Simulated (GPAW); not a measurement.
# Calculated records

```
! title: NaF (Villiaumite): one start, several treatments of the self-energy
! method: DFT, PBE, plane waves, PAW (and 1 further level or step)
! program: GPAW 26.7.0
! settings of one run: cutoff 600 eV, GPAW PAW setups 1.2.1 data release, 6×6×6 k-mesh, nbands 139
! cost: 4 runs, 4.3 min in all on 4 MPI ranks of Arm Neoverse V1, shared host (the runs of this entry)
! notes: The database entry behind the starting cell differs from later determinations by our own check (0.1 to 0.3 % short, probably kX units). The cell and positions come from the Crystallography Open Database and are kept as given unless a step says otherwise. Bands and cutoff are finite, so the gap is not at the basis limit. The miss can reach some tenths of an eV and take either sign; the mesh is an error of its own.
! G0W0, Godby-Needs plasmon pole: 10.545 eV
! G0W0, full frequency, Hilbert transform: 10.658 eV
! G0W0, multipole: 10.059 eV
! known limits: not at the basis limit
CELL_PARAMETERS angstrom
0.00000 2.31000 2.31000
2.31000 0.00000 2.31000
2.31000 2.31000 0.00000
ATOMIC_POSITIONS crystal
Na 0.00000 0.00000 0.00000
F 0.50000 0.50000 0.50000
```

[Paths, hosts, dates, memory and timing lines, banners, echoed tables and standing remarks are left out of the program output.]

[Logs are printed without paths, hosts, clocks, repeated set-up lines and the standing remarks that a program may print on its own settings, such as how far it seeks lower states.]

[Runs of the session that timed out or met a known fault of the program may be left out.]

[Hosts, paths, dates, database ids (printed as entryN), source tags and the programs' standing remarks are cut or masked in the printed files.]
